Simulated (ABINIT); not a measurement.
# Beyond one shot: PbBrCl (P4/nmm)

How far does self-consistency move the gap of PbBrCl (P4/nmm)?

Method: LDA and many-body steps on it, plane waves, in ABINIT 10.8.3.

Most raw output is cut from this account.

### 1. Starting point

It takes space group P4/nmm (No. 129, tetragonal). The conventional cell has a = 4.703 Å, b = 4.703 Å, c = 7.902 Å, α = 90.00°, β = 90.00°, γ = 90.00°. Nearest to Pb lie 4 Cl at 2.99 Å and 5 Br at 3.18 to 3.48 Å. Br has 5 Pb at 3.18 to 3.48 Å nearest. Cl has 4 Pb at 2.99 Å nearest. Farther neighbours and most contacts between anions are not listed.

The cell and positions are those that the Materials Project relaxed with its own functionals (PBE, PBE+U or r2SCAN), kept fixed. Spin-orbit coupling is left out unless a step names it.

### 2. Empty states on the mesh, 2×2×1 mesh, 177 bands

This step: ABINIT 10.8.3; DFT, LDA, plane waves, norm-conserving pseudopotentials.

The sums over transitions need many empty states on a uniform mesh; this step solves for them.

Contents of run.abi:

```
acell 3*1.0 Angstrom
rprim 
  4.703055000000 0.000000000000 0.000000000000
  0.000000000000 4.703055000000 0.000000000000
  0.000000000000 0.000000000000 7.902407000000
ntypat 3
znucl 82 35 17
natom 6
typat 1 1 2 2 3 3
xred 
  0.500000000000 0.000000000000 0.766938000000
  0.000000000000 0.500000000000 0.233062000000
  0.000000000000 0.500000000000 0.635174000000
  0.500000000000 0.000000000000 0.364826000000
  0.000000000000 0.000000000000 0.000000000000
  0.500000000000 0.500000000000 0.000000000000
pp_dirpath "pseudos"
pseudos "Pb.upf, Br.upf, Cl.upf"
ecut 34
ngkpt 2 2 1
nshiftk 1
shiftk 0 0 0
kptopt 1
chksymbreak 0
iscf -2
irdden 1
istwfk *1
nband 177
nbdbuf 16
tolwfr 1e-09
nstep 60
prtvol 0
indata_prefix "in"
outdata_prefix "out"
tmpdata_prefix "tmp"
```

Started as:

```sh
$ OMP_NUM_THREADS=1 mpirun -n 3 abinit run.abi > log
```

It took 96 s on 3 MPI ranks of Arm Neoverse V1, shared host; peak memory 0.41 GiB; 4.8 min of CPU time.

This step gave:

```
gap                                                           : 3.637 eV
k of the valence top                                          : 0.5, 0.5, 0
k of the conduction bottom                                    : 0.5, 0, 0
least direct gap                                              : 3.748 eV
k points computed                                             : 3
lowest point of the top converged band, above the valence top : 38.85 eV
```

On this mesh the gap is 3.637 eV.

The density comes from a self-consistent run that is not shown.

### 3. Screening, 2×2×1 mesh, 161 bands, screening to 106.1 eV

The RPA dielectric matrix is built and inverted for each q.

This step: RPA screening on LDA, plane waves, norm-conserving pseudopotentials.

run.abi, as its differences from that of step 2:

```diff
@@ -24,10 +24,11 @@
 chksymbreak 0
-iscf -2
-irdden 1
 istwfk *1
-nband 177
-nbdbuf 16
-tolwfr 1e-09
-nstep 60
-prtvol 0
+occopt 1
+irdwfk 1
+optdriver 3
+nband 161
+ecuteps 3.9
+inclvkb 2
+awtr 1
+symchi 1
 indata_prefix "in"
```

Started as:

```sh
$ OMP_NUM_THREADS=1 mpirun -n 4 abinit run.abi > log
```

The job ended after 57 s (4 MPI ranks; peak memory 1.5 GiB; 3.8 min of CPU time).

Numbers from this step:

```
ε∞ with local fields, on this mesh, along the program's q direction : 5.913
the same without local fields                                       : 6.812
plasma frequency                                                    : 26.94 eV
plane waves in the screening matrix                                 : 417
```

Local fields lower ε∞ by 13 %. On a Γ-centred mesh this coarse the value itself is usually too large, while a short band sum pulls it down.

### 4. G0W0

The self-energy is evaluated for the states that the input lists, and the levels follow from it, in one-shot runs by the linearised quasiparticle equation.

This step: G0W0 on LDA, plane waves, norm-conserving pseudopotentials.

run.abi, as its differences from that of step 3:

```diff
@@ -27,8 +27,19 @@
 irdwfk 1
-optdriver 3
+optdriver 4
 nband 161
+gwcalctyp 0
+ecutsigx 34
+symsigma 1
+nkptgw 3
+kptgw 
+  0.5000000000 0.5000000000 0.0000000000
+  0.5000000000 0.0000000000 0.0000000000
+  0.0000000000 0.0000000000 0.0000000000
+bdgw 
+  45 48
+  45 48
+  44 49
 ecuteps 3.9
-inclvkb 2
-awtr 1
-symchi 1
+irdscr 1
+ppmodel 1
 indata_prefix "in"
```

Elapsed: 22 s, on 4 MPI ranks; peak memory 1.1 GiB; 87 s of CPU time.

Numbers from this step:

```yaml
g0w0_gap_on_the_points_computed: 5.416 eV
starting_gap_on_the_mesh: 3.637 eV
k_of_the_valence_top: 0.5, 0.5, 0
k_of_the_conduction_bottom: 0.5, 0, 0
z_at_the_valence_top: 0.79
z_at_the_conduction_bottom: 0.817
least_direct_g0w0_gap_on_the_computed_points: 5.418 eV
```

The gap on the mesh goes from 3.64 eV to 5.42 eV, a correction of +1.78 eV.

### 5. evGW0, cycle 1

This step: evGW0 on LDA, plane waves, norm-conserving pseudopotentials.

run.abi, as its differences from that of step 4:

```diff
@@ -29,3 +29,3 @@
 nband 161
-gwcalctyp 0
+gwcalctyp 10
 ecutsigx 34
@@ -34,9 +34,9 @@
 kptgw 
+  0.0000000000 0.0000000000 0.0000000000
+  0.5000000000 0.0000000000 0.0000000000
   0.5000000000 0.5000000000 0.0000000000
-  0.5000000000 0.0000000000 0.0000000000
-  0.0000000000 0.0000000000 0.0000000000
 bdgw 
-  45 48
-  45 48
-  44 49
+  33 52
+  33 52
+  33 52
 ecuteps 3.9
```

Elapsed: 81 s, on 4 MPI ranks; peak memory 1.9 GiB; 5.4 min of CPU time.

Numbers from this step:

```
quasiparticle gap on the points computed              : 5.624 eV
gap of the density functional on the mesh             : 3.637 eV
k of the valence top                                  : 0.5, 0.5, 0
k of the conduction bottom                            : 0.5, 0, 0
Z at the valence top                                  : 0.79
Z at the conduction bottom                            : 0.817
least direct quasiparticle gap on the computed points : 5.827 eV
```

Against G0W0 in ABINIT (2×2×1 mesh, 161 bands, screening to 106.1 eV, Godby-Needs plasmon pole), the gap moves by +0.208 eV. This first cycle still uses the starting levels; it takes the full correction, at all points of the mesh, and its linearised value is 5.255 eV, which differs from the one-shot value, so the two runs differ in points or set-up as well.

### 6. evGW0, cycle 2

The corrected levels of the last cycle go back in.

run.abi, as its differences from that of step 5:

```diff
@@ -44,2 +44,3 @@
 ppmodel 1
+irdqps 1
 indata_prefix "in"
```

Run time: 81 s. Hardware: 4 MPI ranks; peak memory 1.9 GiB; 5.4 min of CPU time.

Numbers from this step:

```
quasiparticle gap on the points computed              : 5.471 eV
gap of the density functional on the mesh             : 3.637 eV
k of the valence top                                  : 0.5, 0.5, 0
k of the conduction bottom                            : 0.5, 0, 0
least direct quasiparticle gap on the computed points : 5.646 eV
```

Against the cycle before, the gap moves by −0.153 eV.

### 7. evGW0, cycle 3

run.abi is that of step 6.

Run time: 82 s. Hardware: 4 MPI ranks; peak memory 1.9 GiB; 5.4 min of CPU time.

Numbers from this step:

```
quasiparticle gap on the points computed              : 5.483 eV
gap of the density functional on the mesh             : 3.637 eV
k of the valence top                                  : 0.5, 0.5, 0
k of the conduction bottom                            : 0.5, 0, 0
least direct quasiparticle gap on the computed points : 5.661 eV
```

Against the cycle before, the gap moves by +0.012 eV.

### 8. evGW0, cycle 4

run.abi is that of step 7.

The job ended after 82 s (4 MPI ranks; peak memory 1.9 GiB).

Numbers from this step:

- quasiparticle gap on the points computed: 5.482 eV
- gap of the density functional on the mesh: 3.637 eV
- k of the valence top: 0.5, 0.5, 0
- k of the conduction bottom: 0.5, 0, 0
- least direct quasiparticle gap on the computed points: 5.66 eV

Against the cycle before, the gap moves by −0.001 eV.

### 9. Screening, 2×2×1 mesh, 161 bands, screening to 106.1 eV

This step: RPA screening on LDA, plane waves, norm-conserving pseudopotentials.

run.abi, as its differences from that of step 8:

```diff
@@ -27,20 +27,13 @@
 irdwfk 1
-optdriver 4
+optdriver 3
 nband 161
+ecuteps 3.9
+inclvkb 2
+awtr 1
+symchi 1
 gwcalctyp 10
-ecutsigx 34
-symsigma 1
-nkptgw 3
-kptgw 
-  0.0000000000 0.0000000000 0.0000000000
-  0.5000000000 0.0000000000 0.0000000000
-  0.5000000000 0.5000000000 0.0000000000
-bdgw 
-  33 52
-  33 52
-  33 52
-ecuteps 3.9
-irdscr 1
-ppmodel 1
-irdqps 1
+mbpt_sciss 1.935 eV
+nqptdm 1
+qptdm 
+  0 0 0
 indata_prefix "in"
```

Elapsed: 47 s, on 4 MPI ranks; peak memory 1.5 GiB; 3.1 min of CPU time.

Numbers from this step:

```
ε∞ with local fields, on this mesh, along the program's q direction : 4.683
the same without local fields                                       : 5.302
plasma frequency                                                    : 26.94 eV
plane waves in the screening matrix                                 : 417
```

This screening uses the functional's bands under a rigid shift, the mean opening of the cycle before.

### 10. Screening, 2×2×1 mesh, 161 bands, screening to 106.1 eV

This step: RPA screening on LDA from quasiparticle energies, plane waves, norm-conserving pseudopotentials.

run.abi, as its differences from that of step 9:

```diff
@@ -33,7 +33,8 @@
 symchi 1
+irdqps 1
 gwcalctyp 10
-mbpt_sciss 1.935 eV
-nqptdm 1
+nqptdm 2
 qptdm 
-  0 0 0
+  0.5000000000 0.0000000000 0.0000000000
+  0.5000000000 0.5000000000 0.0000000000
 indata_prefix "in"
```

Contents of mrgscr.stdin:

```
2
merged
q0_SCR
out_SCR
1
```

Started as:

```sh
$ OMP_NUM_THREADS=1 mpirun -n 4 abinit run.abi > log; mrgscr < mrgscr.stdin
```

Wall time 16 s (4 MPI ranks); peak memory 1.2 GiB; 62 s of CPU time.

This step gave:

| Property | Result |
| --- | --- |
| plasma frequency | 26.94 eV |
| plane waves in the screening matrix | 417 |

This screening reads the quasiparticle levels of the cycle before.

### 11. evGW, cycle 1

This step: evGW on LDA, plane waves, norm-conserving pseudopotentials.

run.abi, as its differences from that of step 10:

```diff
@@ -27,14 +27,20 @@
 irdwfk 1
-optdriver 3
+optdriver 4
 nband 161
-ecuteps 3.9
-inclvkb 2
-awtr 1
-symchi 1
-irdqps 1
 gwcalctyp 10
-nqptdm 2
-qptdm 
+ecutsigx 34
+symsigma 1
+nkptgw 3
+kptgw 
+  0.0000000000 0.0000000000 0.0000000000
   0.5000000000 0.0000000000 0.0000000000
   0.5000000000 0.5000000000 0.0000000000
+bdgw 
+  33 52
+  33 52
+  33 52
+ecuteps 3.9
+irdscr 1
+ppmodel 1
+irdqps 1
 indata_prefix "in"
```

Started as:

```sh
$ OMP_NUM_THREADS=1 mpirun -n 4 abinit run.abi > log
```

Run time: 81 s. Hardware: 4 MPI ranks; peak memory 1.9 GiB.

Numbers from this step:

| Quantity | Value |
| --- | --- |
| quasiparticle gap on the points computed | 5.892 eV |
| gap of the density functional on the mesh | 3.637 eV |
| k of the valence top | 0.5, 0.5, 0 |
| k of the conduction bottom | 0.5, 0, 0 |
| least direct quasiparticle gap on the computed points | 6.068 eV |

Against G0W0 in ABINIT (2×2×1 mesh, 161 bands, screening to 106.1 eV, Godby-Needs plasmon pole), the gap moves by +0.476 eV.

### 12. Screening, 2×2×1 mesh, 161 bands, screening to 106.1 eV

This step: RPA screening on LDA, plane waves, norm-conserving pseudopotentials.

run.abi, as its differences from that of step 11:

```diff
@@ -27,20 +27,13 @@
 irdwfk 1
-optdriver 4
+optdriver 3
 nband 161
+ecuteps 3.9
+inclvkb 2
+awtr 1
+symchi 1
 gwcalctyp 10
-ecutsigx 34
-symsigma 1
-nkptgw 3
-kptgw 
-  0.0000000000 0.0000000000 0.0000000000
-  0.5000000000 0.0000000000 0.0000000000
-  0.5000000000 0.5000000000 0.0000000000
-bdgw 
-  33 52
-  33 52
-  33 52
-ecuteps 3.9
-irdscr 1
-ppmodel 1
-irdqps 1
+mbpt_sciss 2.346 eV
+nqptdm 1
+qptdm 
+  0 0 0
 indata_prefix "in"
```

The job ended after 47 s (4 MPI ranks; peak memory 1.5 GiB; 3.1 min of CPU time).

Numbers from this step:

```
ε∞ with local fields, on this mesh, along the program's q direction : 4.504
the same without local fields                                       : 5.084
plasma frequency                                                    : 26.94 eV
plane waves in the screening matrix                                 : 417
```

This screening uses the functional's bands under a rigid shift, the mean opening of the cycle before.

### 13. Screening, 2×2×1 mesh, 161 bands, screening to 106.1 eV

This step: RPA screening on LDA from quasiparticle energies, plane waves, norm-conserving pseudopotentials.

run.abi, as its differences from that of step 12:

```diff
@@ -33,7 +33,8 @@
 symchi 1
+irdqps 1
 gwcalctyp 10
-mbpt_sciss 2.346 eV
-nqptdm 1
+nqptdm 2
 qptdm 
-  0 0 0
+  0.5000000000 0.0000000000 0.0000000000
+  0.5000000000 0.5000000000 0.0000000000
 indata_prefix "in"
```

mrgscr.stdin is that of step 10.

Started as:

```sh
$ OMP_NUM_THREADS=1 mpirun -n 4 abinit run.abi > log; mrgscr < mrgscr.stdin
```

Run time: 16 s. Hardware: 4 MPI ranks; peak memory 1.2 GiB; 62 s of CPU time.

Numbers from this step:

```yaml
plasma_frequency: 26.94 eV
plane_waves_in_the_screening_matrix: 417
```

This screening reads the quasiparticle levels of the cycle before.

### 14. evGW, cycle 2

This step: evGW on LDA, plane waves, norm-conserving pseudopotentials.

run.abi, as its differences from that of step 13:

```diff
@@ -27,14 +27,20 @@
 irdwfk 1
-optdriver 3
+optdriver 4
 nband 161
-ecuteps 3.9
-inclvkb 2
-awtr 1
-symchi 1
-irdqps 1
 gwcalctyp 10
-nqptdm 2
-qptdm 
+ecutsigx 34
+symsigma 1
+nkptgw 3
+kptgw 
+  0.0000000000 0.0000000000 0.0000000000
   0.5000000000 0.0000000000 0.0000000000
   0.5000000000 0.5000000000 0.0000000000
+bdgw 
+  33 52
+  33 52
+  33 52
+ecuteps 3.9
+irdscr 1
+ppmodel 1
+irdqps 1
 indata_prefix "in"
```

Started as:

```sh
$ OMP_NUM_THREADS=1 mpirun -n 4 abinit run.abi > log
```

The job ended after 81 s (4 MPI ranks; peak memory 1.9 GiB).

Numbers from this step:

```yaml
quasiparticle_gap_on_the_points_computed: 5.935 eV
gap_of_the_density_functional_on_the_mesh: 3.637 eV
k_of_the_valence_top: 0.5, 0.5, 0
k_of_the_conduction_bottom: 0.5, 0, 0
least_direct_quasiparticle_gap_on_the_computed_points: 6.112 eV
```

Against the cycle before, the gap moves by +0.043 eV.

### 15. Screening, 2×2×1 mesh, 161 bands, screening to 106.1 eV

This step: RPA screening on LDA, plane waves, norm-conserving pseudopotentials.

run.abi, as its differences from that of step 14:

```diff
@@ -27,20 +27,13 @@
 irdwfk 1
-optdriver 4
+optdriver 3
 nband 161
+ecuteps 3.9
+inclvkb 2
+awtr 1
+symchi 1
 gwcalctyp 10
-ecutsigx 34
-symsigma 1
-nkptgw 3
-kptgw 
-  0.0000000000 0.0000000000 0.0000000000
-  0.5000000000 0.0000000000 0.0000000000
-  0.5000000000 0.5000000000 0.0000000000
-bdgw 
-  33 52
-  33 52
-  33 52
-ecuteps 3.9
-irdscr 1
-ppmodel 1
-irdqps 1
+mbpt_sciss 2.390 eV
+nqptdm 1
+qptdm 
+  0 0 0
 indata_prefix "in"
```

The job ended after 47 s (4 MPI ranks; peak memory 1.5 GiB; 3.1 min of CPU time).

This step gave:

```
ε∞ with local fields, on this mesh, along the program's q direction : 4.486
the same without local fields                                       : 5.062
plasma frequency                                                    : 26.94 eV
plane waves in the screening matrix                                 : 417
```

This screening uses the functional's bands under a rigid shift, the mean opening of the cycle before.

### 16. Screening, 2×2×1 mesh, 161 bands, screening to 106.1 eV

This step: RPA screening on LDA from quasiparticle energies, plane waves, norm-conserving pseudopotentials.

run.abi, as its differences from that of step 15:

```diff
@@ -33,7 +33,8 @@
 symchi 1
+irdqps 1
 gwcalctyp 10
-mbpt_sciss 2.390 eV
-nqptdm 1
+nqptdm 2
 qptdm 
-  0 0 0
+  0.5000000000 0.0000000000 0.0000000000
+  0.5000000000 0.5000000000 0.0000000000
 indata_prefix "in"
```

mrgscr.stdin is that of step 13.

Started as:

```sh
$ OMP_NUM_THREADS=1 mpirun -n 4 abinit run.abi > log; mrgscr < mrgscr.stdin
```

Run time: 15 s. Hardware: 4 MPI ranks; peak memory 1.2 GiB.

This step gave:

| Quantity | Value |
| --- | --- |
| plasma frequency | 26.94 eV |
| plane waves in the screening matrix | 417 |

This screening reads the quasiparticle levels of the cycle before.

### 17. evGW, cycle 3

This step: evGW on LDA, plane waves, norm-conserving pseudopotentials.

run.abi, as its differences from that of step 16:

```diff
@@ -27,14 +27,20 @@
 irdwfk 1
-optdriver 3
+optdriver 4
 nband 161
-ecuteps 3.9
-inclvkb 2
-awtr 1
-symchi 1
-irdqps 1
 gwcalctyp 10
-nqptdm 2
-qptdm 
+ecutsigx 34
+symsigma 1
+nkptgw 3
+kptgw 
+  0.0000000000 0.0000000000 0.0000000000
   0.5000000000 0.0000000000 0.0000000000
   0.5000000000 0.5000000000 0.0000000000
+bdgw 
+  33 52
+  33 52
+  33 52
+ecuteps 3.9
+irdscr 1
+ppmodel 1
+irdqps 1
 indata_prefix "in"
```

Started as:

```sh
$ OMP_NUM_THREADS=1 mpirun -n 4 abinit run.abi > log
```

Run time: 81 s. Hardware: 4 MPI ranks; peak memory 1.9 GiB.

This step gave:

```
quasiparticle gap on the points computed              : 5.94 eV
gap of the density functional on the mesh             : 3.637 eV
k of the valence top                                  : 0.5, 0.5, 0
k of the conduction bottom                            : 0.5, 0, 0
least direct quasiparticle gap on the computed points : 6.117 eV
```

Against the cycle before, the gap moves by +0.005 eV.

### 18. The runs together

Times are wall times on 4 MPI ranks of Arm Neoverse V1, shared host, good to a factor of about two. A run's time includes the screening step that it read.

```csv
run,mesh,bands,screening cutoff (eV),DFT gap (eV),gap on the mesh (eV),direct (eV),ε∞ used,time
G0W0,2×2×1,161,106.1,3.637,5.416,5.418,5.91,79 s
"evGW0, cycle 1",2×2×1,161,106.1,3.637,5.624,5.827,5.91,2.3 min
"evGW0, cycle 2",2×2×1,161,106.1,3.637,5.471,5.646,5.91,2.3 min
"evGW0, cycle 3",2×2×1,161,106.1,3.637,5.483,5.661,5.91,2.3 min
"evGW0, cycle 4",2×2×1,161,106.1,3.637,5.482,5.660,5.91,2.3 min
"evGW, cycle 1",2×2×1,161,106.1,3.637,5.892,6.068,4.68,2.4 min
"evGW, cycle 2",2×2×1,161,106.1,3.637,5.935,6.112,4.50,2.4 min
"evGW, cycle 3",2×2×1,161,106.1,3.637,5.940,6.117,4.49,2.4 min
```

### 19. Outcome

```
G0W0           : 5.416 eV
evGW0, cycle 1 : 5.624 eV
evGW0, cycle 2 : 5.471 eV
evGW0, cycle 3 : 5.483 eV
evGW0, cycle 4 : 5.482 eV
evGW, cycle 1  : 5.892 eV
evGW, cycle 2  : 5.935 eV
evGW, cycle 3  : 5.940 eV
known limits   : not at the basis limit; no spin-orbit coupling; coarse k mesh
```

**Reading.** Only the bands that the input lists are updated; the others, empty or deep, keep the functional's energies or take a rigid shift. The evGW loop starts from the last levels of evGW0, so its cycles and time come on top of those. evGW0 ends at 5.48 eV, +0.07 eV from G0W0, after 4 cycles that took 5.4 min beside the first screening; the last moved the gap by 0.001 eV. evGW ends at 5.94 eV, +0.52 eV from G0W0, after 3 cycles that took 7.2 min beside the first screening; the last moved the gap by 0.005 eV. The first cycle of evGW0 takes the full correction, without the factor Z, so it overshoots the one-shot value. Bands and cutoff are finite, so the gap is not at the basis limit. The miss can reach some tenths of an eV and take either sign; the mesh is an error of its own. A denser mesh or path gives a starting gap of 2.89 eV: the GW mesh misses a band edge, so its gaps are not the fundamental one. The 2×2×1 mesh is coarse for this cell, which bears on the long-range parts of exchange and screening. Where an edge is built on 6p states of lead, bismuth or thallium, scalar-relativistic gaps usually stand too wide, by a few tenths to over one eV. In the updated screening the q = 0 part is built from Kohn-Sham bands under a rigid shift, the other q from the quasiparticle levels. The many-body steps are scalar-relativistic: spin-orbit coupling is not in them.

[Paths, hosts, dates, memory and timing lines, banners, echoed tables and standing remarks are left out of the program output.]

[Logs are printed without paths, hosts, clocks, repeated set-up lines and the standing remarks that a program may print on its own settings, such as how far it seeks lower states.]

[Runs of the session that timed out or met a known fault of the program may be left out.]

[Hosts, paths, dates, database ids (printed as entryN), source tags and the programs' standing remarks are cut or masked in the printed files.]

[G0W0 gaps are taken among the corrected bands and points alone; a level outside them can change the order at an edge.]

[Where the unnamed code stands beside ABINIT at settings called matched, ABINIT's density can come from a denser mesh and the files from another edition; pairs whose starting gaps differed by over 0.03 eV were left out, so agreement reads better than it is.]
